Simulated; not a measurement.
# V_Al-O_N in AlN (F-43m), charge +1, part 2 of 2

One charge state (+1) of a complex in AlN (F-43m), run in a cell of 54 host atoms with 1 site emptied and O put on another atom's site.

Plane-wave PAW DFT, r2SCAN; relaxation and single points of a defect supercell at fixed charge in a uniform background.

So far: Set-up; Relaxing the atoms, r2SCAN.

### 3. Levels and charges at this geometry

Level of this step: plane-wave PAW DFT, r2SCAN; single point of a charged defect supercell on the structure relaxed with r2SCAN; PAW set soft_1.

The relaxed structure is kept and the sampling changed to a 2×2×2 shifted mesh. This run also reports how far each state near the gap is spread, and the spin density at the nuclei.

The sampling is now a 2×2×2 shifted mesh.

Input file qp1_M1.point/input.yaml:

```yaml
crystal:
  checkpoint: "../qp1_M1.relax.run"
  host: checkpoint
total_charge: 1
basis:
  ecutwfc: 500
  xc_grid: 2
hamiltonian:
  xc: r2scan
  pseudopotentials: { kind: paw, paw: { folder: soft_1 } }
kpoints:
  mp_grid: { grid: [2, 2, 2], shift: [0.5, 0.5, 0.5] }
magnetization:
  spin_polarized: true
  initial_magnetization: 1
  spin_locking: { lock_magnetization: hard }
scf:
  occupations: { method: fermi_dirac, width: 0.01 }
  max_iter: 80
output:
  forces: true
  eigenvalues: true
  charged_corrections:
    epsilon: 4.64
    static_epsilon: 8.51
    defect_position: [0.375, 0.541667, 0.708333]
  eigenstates: { localisation: true }
  populations: true
  efg: {}
checkpoint:
  read: "../qp1_M1.relax.run"
  write: "../qp1_M1.point.run"
  compress: false
  write_wavefunctions: false
  write_every: 100000
```

Started as:

```sh
$ dft run input.yaml --threads 4 --pin off --max-ram 7536MiB --backend cpu --events-out ev --progress --plain --runs-dir out
```

Numbers of over 12 decimals in the logs are rounded to 6 here.

The log of the run:

```text
[...]
crystal.checkpoint: the structure is that of <dir>, a `relax` run, at its step 10: its result, under r2scan at a charge of 1 e; 53 atoms read, 0 with a starting moment; crystal.structure_sha256 for this input is
[...]
Crystal: 53 atoms, lattice volume = 563.102 Å³
Basis set: ecut = 500 eV, 14331 PW (Γ), exchange–correlation on 144×144×144 points (8 copies of the dense FFT grid, shifted against one another)
Bands: 160, of which v1, the nominal top of the filled ones, is band 107 counted from 1 (106 counted from 0)
Symmetry: 1 space group operations
[...]
k-points: 4 of 8 (time reversal used)
[...]
Stability of the state it starts from, as read at its close in the collinear treatment: not read, because the mixer in use, unlike msr1, does not test its closes by its own steps (another_mixer); its run was given moments
Starting moments: Σ|m| = 1 μB on 53 of 53 sites; this step starts from the density that it was given
[...]
SCF iter   9: F=-24711.373614 eV  HF=-24711.373614 eV  |F-HF|=8.21e-9  |Δ(HF+E_count)|=   1.31e-7  Δρ=1.65e-6 (↑1.59e-6 ↓1.65e-6)  dr2=4.76e-8  dr2_τ=6.10e-10  dr2_m=7.37e-10  M=1.000 μB ∫|m|=3.049 μB  ethr=4.69e-11  ⟨swp⟩=12.8  Hψ=5871  notcnv=0
SCF 1 converged in 9 iterations: F = -24711.373614 eV  dr2 = 4.76e-8
[...]
this state was not tested for a lower state beside it, because the mixer in use, unlike msr1, does not test its closes by its own steps (another_mixer; see scf.mixing.algorithm and scf.lower_state_search)
SCF converged after 9 iterations
Magnetization: 1.0000 μB (107.0000 up, 106.0000 down)
Absolute magnetization: 3.0552 μB (∫|ρ↑−ρ↓|, with the PAW one-centre terms)
[...]
Per-site moments (μB) at R_I (Å): [(4.2502064161986244e-5, 0.778880), (0.000738809, 0.778083), (-1.6399811742797393e-5, 0.779024), [... 50 left out ...]
Free energy (F): -24711.373614 eV
[...]
Internal energy: -24711.373614 eV  (E = F + TS)
E sigma→0 (E₀):  -24711.373614 eV
Fermi energy:    6.951314 (↑ 7.074630, ↓ 6.950728) eV
[...]
--- Forces (eV/Å), atoms counted from 1 ---
  atom   1  Al     0.03991098     0.04142846     0.03877522
  atom   2  N     -0.03731842    -0.04174579    -0.04312213
  [... 5 atoms left out ...]
  atom   8  N     -0.02947928    -0.02915478    -0.06581529
  [... 3 atoms left out ...]
  atom  12  N     -0.03431847    -0.04552289    -0.05367710
  [... 5 atoms left out ...]
  atom  18  N     -0.05485162     0.00973832     0.02476909
  [... 6 atoms left out ...]
  atom  25  Al    -0.02974322     0.02578255     0.04366333
  [... 2 atoms left out ...]
  atom  28  N     -0.05629988    -0.04546124    -0.03740055
  atom  29  Al     0.06207325     0.06354583     0.06402551
  atom  30  O      0.02657199    -0.06371257     0.02468912
  [... 3 atoms left out ...]
  atom  34  N      0.03158659     0.01157469    -0.05542822
  atom  35  N     -0.06783281    -0.07110565    -0.07065106
  [... 10 atoms left out ...]
  atom  46  Al     0.04442385     0.02452658    -0.02692877
  [... 7 atoms left out ...]
  max |Σ_I F_I| component: 7.59e-3 eV/Å
--- PAW observables at the nuclei: V_zz in 10²¹ V/m², potentials from the cell's mean, atoms counted from 1 ---
  [... 14 lines on atoms farther from the defect left out ...]
  atom   8  N  V_zz =    +0.586661   η = 0.5050   by run symmetry: allowed
            electrostatic potential = -516.077398 V   contact ρ = 1410.969729 e/Å³   contact ρ_s (e/Å³): all electrons -0.004845, valence -0.003924
  [... 6 lines on atoms farther from the defect left out ...]
  atom  12  N  V_zz =    +0.603960   η = 0.4043   by run symmetry: allowed
[...]
atom  18  N  V_zz =   +10.630065   η = 0.0067   by run symmetry: allowed
[...]
atom  25  Al V_zz =    +1.815316   η = 0.2080   by run symmetry: allowed
[...]
atom  28  N  V_zz =    +0.601641   η = 0.4053   by run symmetry: allowed
[...]
atom  29  Al V_zz =    +1.937246   η = 0.1445   by run symmetry: allowed
[...]
atom  30  O  V_zz =    -5.145818   η = 0.0035   by run symmetry: allowed
[...]
atom  34  N  V_zz =   +10.988210   η = 0.0035   by run symmetry: allowed
[...]
atom  35  N  V_zz =   +10.632144   η = 0.0056   by run symmetry: allowed
[...]
atom  46  Al V_zz =    +1.818203   η = 0.1990   by run symmetry: allowed
[...]
--- Charged-cell corrections in eV (Makov–Payne, q = +1.000 e, ε = 4.640 of the electrons, 8.510 with the ions) ---
[...]
E_corr1          = +0.542727  (monopole, q²α_M/2εL)
  F Makov-Payne    = n/a  (the rows are of the electrons' constant alone; dft place-levels tells what screens the charge)
[...]
--- Band table (eV; the first three rows and the last of 8) ---
[...]
[... further k-points left out ...]
--- Löwdin populations: 53 sites ---
  site symbol       q [e]    m [muB]
     0     Al      1.8708     0.0002
     1      N      6.0392     0.0010
  [... 5 atoms left out ...]
     7      N      6.0418     0.0013
  [... 3 atoms left out ...]
    11      N      6.0415     0.0031
  [... 5 atoms left out ...]
    17      N      5.7119     0.8746
  [... 6 atoms left out ...]
    24     Al      1.8074    -0.0026
  [... 2 atoms left out ...]
    27      N      6.0417    -0.0015
    28     Al      1.8068     0.0016
    29      O      6.8258     0.0100
  [... 3 atoms left out ...]
    33      N      5.7099    -0.8511
    34      N      5.7128     0.8739
  [... 10 atoms left out ...]
    45     Al      1.8073     0.0015
  [... 7 atoms left out ...]
  spilling = 0.007861 (of n_electrons = 213.000000)
```

The job ended after 1.7 min (4 threads of Arm Neoverse V1, shared host; peak memory 2.9 GiB; 6.6 min of CPU time).

Reading the cycles: dr2 is the Hartree energy of the density residual (eV), the measure of convergence; HF is the Harris–Foulkes estimate of the energy, which meets the free energy F at convergence.

Under r2SCAN at a 2×2×2 shifted mesh the largest force component on this structure is 0.08 eV/Å.

States next to the filling edge at the first k-point, on the run's own zero (eigenstates.tsv). The participation number counts the atoms that a state is spread over, of 53; bands count from 0.

```tsv
spin	band	energy (eV)	occupation	participation	largest share on	share
down	100	5.945	1.00	27.6	N10	0.09
down	101	5.967	1.00	28.2	N39	0.07
down	102	6.049	1.00	27.8	N20	0.08
down	103	6.060	1.00	28.9	N49	0.07
down	104	6.236	1.00	26.1	N2	0.07
down	105	6.272	1.00	30.0	N39	0.06
down	106	7.745	0.00	4.3	N35	0.40
down	107	8.354	0.00	3.6	N18	0.43
down	108	11.540	0.00	45.9	Al15	0.04
down	109	11.634	0.00	47.4	Al9	0.04
down	110	11.681	0.00	46.7	Al27	0.04
up	101	5.927	1.00	26.9	N53	0.07
up	102	5.950	1.00	27.6	N20	0.07
up	103	6.007	1.00	29.3	N41	0.08
up	104	6.037	1.00	28.8	N49	0.07
up	105	6.221	1.00	24.5	N39	0.09
up	106	6.251	1.00	29.0	N2	0.07
up	107	8.063	0.00	2.1	N34	0.68
up	108	11.529	0.00	46.8	Al15	0.04
up	109	11.591	0.00	47.3	Al9	0.04
up	110	11.678	0.00	46.7	Al27	0.04
up	111	11.730	0.00	49.2	Al11	0.03
```

Under r2SCAN at the first k-point of a 2×2×2 shifted mesh, the highest filled state is spin down, spread over 30 of 53 atoms, and the lowest empty one, 1.47 eV above it, is spin down, spread over 4 of 53 atoms.

Valence electrons by atom (Löwdin), nearest atoms first, with the excess over far atoms of the same element, which can also hold differences between inequivalent host sites (the log counts sites from 0):

```tsv
atom	distance from the centre (Å)	electrons	excess
O30	1.15	6.826	-
Al25	2.38	1.807	-0.064
Al46	2.38	1.807	-0.064
Al29	2.38	1.807	-0.065
N18	2.64	5.712	-0.325
N34	2.64	5.710	-0.327
N35	2.65	5.713	-0.324
N12	3.21	6.042	0.004
```

The largest moments in the atoms' spheres: N18 0.57, N35 0.57, N34 -0.56, N53 0.06, N24 0.04, N41 0.04 μB.

From the caveats of place-levels on the r2SCAN run of this state at a 2×2×2 shifted mesh, each cut to its opening words:

- charge +1 (1 μB): flagged: stability check not made

### 4. Summary of results

```
charge                                                                 : +1
total moment                                                           : 1.00 μB, locked in the input
energy gained in the first finished relaxation of this state as set up : 2.48 eV, from the randomly displaced start
largest displacement from the ideal sites                              : 0.28 Å
atoms nearest to the centre                                            : O 1.15, Al 2.38, Al 2.38, Al 2.38, N 2.64, N 2.64, N 2.65 Å
correction by place-levels, image charge and alignment (r2SCAN)        : -0.11 eV
highest filled state at the first k-point                              : spin down, spread over 30 of 53 atoms
lowest empty state at the first k-point                                : 1.47 eV above it, spin down, spread over 4 of 53 atoms
largest moment in an atom's sphere                                     : 0.57 μB on N18; 2 others come within a tenth of that
```

In words: At charge +1 the cell relaxes by 2.48 eV from its start (a figure that depends in part on that start) in its first finished relaxation; after the last one (r2SCAN) atoms stand up to 0.28 Å from the ideal sites; at the first k-point the highest filled state is spread over 30 of 53 atoms and the lowest empty one lies 1.47 eV above it. place-levels (r2SCAN) holds charge +1 at 1 μB, and puts (+1/0) at 0.75 eV above the valence top, with a gap of 3.92 eV. The energy fell by 2.484 eV from the randomly displaced start; against the sites as typed, N35 ends farthest off, by 0.28 Å, once the mean shift is taken out. Against a neutral run at the same places, place-levels reads the difference in charge as narrow (0.90 Å where it is widest against the cell, wide from 1.31 Å); the carrier so read can be that of either run. Keep in mind: r2SCAN makes the gap too small and tends to spread out bound carriers.

[Logs are printed without paths, hosts, clocks, repeated set-up lines and the standing remarks that a program may print on its own settings, such as how far it seeks lower states.]

[Hosts, paths, dates, database ids (printed as entryN), source tags and the programs' standing remarks are cut or masked in the printed files.]

[A defect's name tells the site on which it was built; relaxed atoms can leave that site.]

[For some hosts the program warned that the k-mesh of the response run may be too coarse for force constants and the static dielectric constant; such warnings are not shown here.]
